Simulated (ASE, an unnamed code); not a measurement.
# Cs2ThCl6 (P-3m1) (72 atoms): cheaper and dearer calculations compared, part 3 of 3

Aim: see how far forces, energy, pressure and gap of Cs2ThCl6 (P-3m1) (72 atoms) move when the settings change, and what each change costs. A setting counts as converged where the r.m.s. difference of forces stays under 1 % of the r.m.s. force.

unnamed code; Kohn-Sham DFT, PBE, norm-conserving pseudopotentials, plane waves.

The cell: 16 Cs, 8 Th and 48 Cl. The Brillouin zone is sampled at Γ only, in a cell whose shortest periodic width is 12 Å. Spin–orbit coupling is left out.

So far. Step 5 (Dispersion D3(BJ)): Forces differ from the reference by 5.3 meV/Å r.m.s., 0.94 % of their size; the pressure by -0.98 GPa. Step 8 (Cutoff 1187 eV): Forces differ from the reference by 0.018 meV/Å r.m.s., 0.0032 % of their size, well within a tolerance of 1 %; the energy by -0.082 meV/atom. It took 2.1 min and 17 cycles; the reference's time can't be set against it, since the two runs asked for unlike analyses.

## 10. The reference in detail (continued)

Electrostatic potential energy in the ab plane at fractional z = 0.124, with atoms of Cs and Cl within 0.2 Å of it. With pseudopotentials it is smooth inside the atoms' cores, unlike the true potential.

Ten even steps from '0' (-102 eV) to '9' (10 eV), each cell a mean:
```
9999888999999987899999999888999999988899999
9973037999997302799999985116999998511599999
9841279999985126999999961158999996214899999
9988999999998899999999988899999998889999999
9999999999999999999999999999999999999999999
9999999999999999999999999999999999999999999
9997558999999865679999998656999999875568999
9951038999986200379999982016999998410158999
9864689999974114799999974579999986202589999
9999999999987778999999999999999988778999999
9999999999999999999999999999999999999999999
9999999999999999999999999999999999999999999
9999888999999988899999999888999999988899999
9973137999997313799999985115999999511589999
9841279999984126999999972148999997214899999
9988999999998899999999988899999998889999999
9999999999999999999999999999999999999999999
9999999999999999999999999999999999999999999
9998568999999865678999998657999999876568999
9950038999987200379999982016999998410158999
9854589999974113799999974479999986202589999
9999999999987778999999999999999988778999999
9999999999999999999999999999999999999999999
9999999999999999999999999999999999999999999
```
Columns run along a (15.2 Å; values clipped at the 3rd and 97th percentile), rows up along b (15.2 Å). Atoms in or near the plane, at fractional coordinates: Cs at (0.33, 0.17), Cl at (0.09, 0.41), Cl at (0.09, 0.18), Cl at (0.32, 0.41), Cs at (0.33, 0.67), Cl at (0.09, 0.91), Cl at (0.09, 0.68), Cl at (0.32, 0.91), Cs at (0.83, 0.17), Cl at (0.59, 0.41), Cl at (0.59, 0.18), Cl at (0.82, 0.41), Cs at (0.83, 0.67), Cl at (0.59, 0.91) and more.

Mean Löwdin charges: Cl -0.38, Cs +0.77, Th +0.93 e. The largest share in the top eV of filled states is Cl p (95 % of the projected weight), and in the lowest eV of empty states Th f (87 % of the projected weight).

## 11. Distances and neighbours

These statistics describe the geometry on which the runs were made.

Density 3.89 g/cm³, 33.68 Å³ an atom.

g(r), total and by pair (bins of 0.2 Å):

```csv
r (Å),total,Cl-Cl,Cl-Cs,Cl-Th,Cs-Cs,Cs-Th,Th-Th
2.70,0.48,0.00,0.00,3.27,0.00,0.00,0.00
2.90,1.77,0.00,0.00,11.95,0.00,0.00,0.00
3.10,0.00,0.00,0.00,0.00,0.00,0.00,0.00
3.30,0.00,0.00,0.00,0.00,0.00,0.00,0.00
3.50,1.50,3.19,0.29,0.00,0.00,0.00,0.00
3.70,4.38,2.83,10.52,0.00,0.00,0.00,0.00
3.90,3.12,2.67,6.55,0.00,0.00,0.00,0.00
4.10,1.08,2.43,0.00,0.00,0.00,0.00,0.00
4.30,0.00,0.00,0.00,0.00,0.00,0.00,0.00
4.50,0.00,0.00,0.00,0.00,0.00,0.00,0.00
4.70,0.83,0.00,0.00,0.00,0.00,16.75,0.00
4.90,0.00,0.00,0.00,0.00,0.00,0.00,0.00
5.10,1.32,1.41,0.00,4.68,0.00,0.00,0.00
5.30,1.31,1.54,0.00,0.00,12.75,0.00,0.00
5.50,0.32,0.71,0.00,0.00,0.00,0.00,0.00
5.70,0.26,0.58,0.00,0.00,0.00,0.00,0.00
5.90,1.02,0.00,0.00,6.89,0.00,0.00,0.00
6.10,0.73,1.10,0.00,0.00,3.32,0.00,6.65
6.30,0.53,0.19,0.00,0.00,0.00,9.08,0.00
6.50,2.51,4.69,1.45,0.00,0.00,0.00,0.00
6.70,2.38,0.84,6.76,0.00,0.00,0.00,0.00
6.90,0.23,0.52,0.00,0.00,0.00,0.00,0.00
7.10,1.89,1.12,4.71,0.00,0.00,0.00,0.00
7.30,1.36,1.52,0.02,4.57,0.00,0.00,0.00
7.50,0.19,0.34,0.00,0.00,0.66,0.00,1.05
7.70,1.19,1.75,0.00,0.00,5.60,0.00,11.40
7.90,0.28,0.00,0.00,1.92,0.00,0.00,0.00
```

Bonds by pair of elements; cutoffs follow the first minimum of g(r), held within bounds set by covalent radii, and pairs that aren't listed don't count as bonded:

```csv
pair A-B,cutoff (Å),bonds,mean length (Å),spread (Å),shortest (Å),B about A,A about B
Cl-Cs,4.23,192,3.73,0.084,3.59,4,12
Cl-Th,3.6,48,2.81,0.012,2.79,1,6
```

How many atoms have how many bonded neighbours:

```csv
element,mean,5,6,12
Cl,5,48,0,0
Cs,12,0,0,16
Th,6,0,8,0
```

First main peaks of g(r), for some of the pairs, lie near 3.57 Å (Cl-Cl), 3.73 Å (Cl-Cs), 2.81 Å (Cl-Th), 5.33 Å (Cs-Cs) and 4.65 Å (Cs-Th). Counting bonds as in the table, all Cl atoms have 5, all Cs atoms have 12 and all Th atoms have 6 bonded neighbours.

Local excerpt of 13 atoms (numbers count through the whole input) about Th39, one of the 8 Th atoms; x, y, z are measured from there.

```csv
atom,x,y,z,distance (Å),bonds,Löwdin charge (e),Fx,Fy,Fz (eV/Å)
Th39,0.00,0.00,0.00,0.00,6,0.92,-0.04,0.04,0.17
Cl36,-0.01,-2.34,-1.52,2.79,5,-0.37,0.02,0.93,0.61
Cl16,-2.04,1.16,-1.53,2.80,5,-0.37,0.82,-0.45,0.64
Cl53,2.03,1.19,-1.52,2.80,5,-0.37,-0.84,-0.50,0.63
Cl58,2.00,-1.18,1.58,2.80,5,-0.37,-0.82,0.50,-0.71
Cl24,-2.03,-1.15,1.57,2.81,5,-0.38,0.81,0.48,-0.68
Cl41,-0.01,2.35,1.57,2.83,5,-0.39,0.00,-1.00,-0.70
Cs64,3.79,-2.20,-1.49,4.63,12,0.77,0.01,0.00,-0.03
Cs38,3.80,2.19,1.53,4.64,12,0.77,-0.01,0.00,0.05
Cs46,-0.01,4.40,-1.50,4.65,12,0.77,-0.01,-0.01,-0.02
Cs2,-3.81,2.20,1.52,4.65,12,0.77,0.01,0.00,0.06
Cs28,-3.83,-2.21,-1.49,4.66,12,0.77,0.02,0.01,-0.05
Cs20,-0.03,-4.41,1.52,4.66,12,0.77,0.02,0.02,0.06
```

The column of bonds counts only the pairs Cl-Cs within 4.23 Å, Cl-Th within 3.60 Å; other neighbours, such as metal atoms beside each other in a compound, aren't counted, and periodic images can show an atom twice.

## 12. Summary of results

```
free energy per atom                             : -965.4442 eV/atom
density                                          : 3.892 g/cm³
pressure                                         : -1.709 GPa
r.m.s. force component                           : 0.5675 eV/Å
gap (highest filled to lowest empty level) : 3.822 eV
wall time of the 5 DFT runs                      : 6.6 min
```

What this shows: Tightening the reference moves its forces by 0.0032 % with a cutoff of 1187 eV, within the tolerance. No finished run tests a denser k-mesh on its own, so convergence there is open. Of the other numerical variants, cutoff 760 eV (0.14 %) and cutoff 570 eV (0.71 %) stay within 1 % of the reference. The change to dispersion D3(BJ) moves the forces by 5.3 meV/Å r.m.s. (0.94 %).

Filled and empty levels are parted by 3.82 eV at Γ alone; the mesh holds the band edges only if they fold onto it, so the gap at this level can be narrower or closed. Counting bonds as in the table, all Cl atoms have 5, all Cs atoms have 12 and all Th atoms have 6 bonded neighbours.

**Limits.** The geometry starts from published positions, was displaced at random and isn't relaxed at this level: its force components are 0.57 eV/Å r.m.s. The pressure of -1.7 GPa belongs to a cell and atoms that aren't relaxed at this level.

Wall times in the study that this comes from, which may hold more runs than are used here (Cs2ThCl6, 72 atoms), on shared hosts:

| program | run | level | k-mesh | cutoff | hardware | wall time |
| --- | --- | --- | --- | --- | --- | --- |
| ASE | building the cell | – | – | – | 1 thread of Intel Xeon at 2.80GHz (Skylake/Cascade Lake) | 0.86 s |
| unnamed code | SCF and DOS | PBE | 1×1×1 | 950 eV | 4 threads of AMD EPYC 9R45 (Zen 5) | 91 s |
| unnamed code | SCF | PBE | 1×1×1 | 570 eV | 4 threads of AMD EPYC 9R45 (Zen 5) | 27 s |
| unnamed code | SCF | PBE | 1×1×1 | 760 eV | 4 threads of AMD EPYC 9R45 (Zen 5) | 55 s |
| unnamed code | SCF | PBE+D3(BJ) | 1×1×1 | 950 eV | 4 threads of AMD EPYC 9R45 (Zen 5) | 94 s |
| unnamed code | SCF | PBE | 1×1×1 | 1187 eV | 4 threads of AMD EPYC 9R45 (Zen 5) | 2.1 min |

[Logs are printed without paths, hosts, clocks, repeated set-up lines and the standing remarks that a program may print on its own settings, such as how far it seeks lower states.]

[Hosts, paths, dates, database ids (printed as entryN), source tags and the programs' standing remarks are cut or masked in the printed files.]
